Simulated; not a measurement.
A series of runs on BaSrYBiO6 (F-43m).

It takes space group F-43m (No. 216, cubic). Conventional cell: a = 8.657 Å, b = 8.657 Å, c = 8.657 Å, α = 90.00°, β = 90.00°, γ = 90.00°. Ba has 12 O at 3.06 Å nearest. Sr has 12 O at 3.06 Å nearest. Nearest to Y lie 6 O at 2.21 Å. Nearest to Bi lie 6 O at 2.11 Å. Nearest to O lie 1 Bi at 2.11 Å and 1 Y at 2.21 Å and 2 Ba at 3.06 Å and 2 Sr at 3.06 Å. Farther neighbours and most contacts between anions are not listed.

```yaml
crystal:
  lattice:
    - [0.00000, 4.32836, 4.32836]
    - [4.32836, 0.00000, 4.32836]
    - [4.32836, 4.32836, 0.00000]
  atoms:
    - { symbol: Ba, position: [0.25000, 0.25000, 0.25000] }
    - { symbol: Sr, position: [0.75000, 0.75000, 0.75000] }
    - { symbol: Y, position: [0.50000, 0.50000, 0.50000] }
    - { symbol: Bi, position: [0.00000, 0.00000, 0.00000] }
    - { symbol: O, position: [0.75582, 0.24418, 0.24418] }
    - { symbol: O, position: [0.24418, 0.75582, 0.75582] }
    - { symbol: O, position: [0.75582, 0.75582, 0.24418] }
    - { symbol: O, position: [0.24418, 0.24418, 0.75582] }
    - { symbol: O, position: [0.24418, 0.75582, 0.24418] }
    - { symbol: O, position: [0.75582, 0.24418, 0.75582] }
```

The cell and positions are those that the Materials Project relaxed with its own functionals (PBE, PBE+U or r2SCAN), kept fixed. Spin-orbit coupling is left out unless a run names it.

Gaps on one mesh (2×2×2 mesh, 676 empty bands, screening to 150 eV, PAW set soft_1 files) as the start is changed. Program: an electronic-structure code.

| run | U (eV) | start gap (eV) | G0W0 gap (eV) |
| --- | --- | --- | --- |
| PBE | 0 | 1.963 | 3.407 |
| PBE+U(Y-d,1) | 1 | 1.948 | 3.410 |
| PBE+U(Y-d,10) | 10 | 1.813 | 3.404 |

**Question.** Fit the last column against U by a straight line and predict the withheld run, PBE+U(Y-d,6) (U = 6). How good is the prediction?

Least squares: the means are x = 3.667 and y = 3.407 eV; Σ(x − x̄)(y − ȳ) = -0.02518 and Σ(x − x̄)² = 60.67, so the slope is -0.0004151.

G0W0: 3.408 −0.00042 x eV, with an r.m.s. residual of 0.001 eV. It predicts 3.406 eV; the run gave 3.415 eV, a miss of +0.009 eV, 84 % of the range of the series.

The slopes are -0.015 (start) and 0.000 (G0W0) eV per unit.

Limits: not at the basis limit; no spin-orbit coupling; coarse k mesh.

[Paths, hosts, dates, memory and timing lines, banners, echoed tables and standing remarks are left out of the program output.]

Measured cost of this study's runs, whether or not they are used above (G0W0, BaSrYBiO6, 10 atoms, k-mesh 2×2×2, cutoff 420 eV, 676 empty bands, screening cutoff 150 eV, contour deformation), all on 1 × NVIDIA H100 80GB HBM3 (shared by up to 6 runs) with 2 threads of AMD EPYC 7R13 (Zen 3), shared host:

| level | runs | wall time |
| --- | --- | --- |
| PBE | 1 | 13 s |
| PBE+U | 3 | 14 to 18 s each |

[Logs are printed without paths, hosts, clocks, repeated set-up lines and the standing remarks that a program may print on its own settings, such as how far it seeks lower states.]

[Runs of the session that timed out or met a known fault of the program may be left out.]

[Cells called generated may have been cut or substituted from an entry of the Crystallography Open Database or the Materials Project.]

[Hosts, paths, dates, database ids (printed as entryN), source tags and the programs' standing remarks are cut or masked in the printed files.]
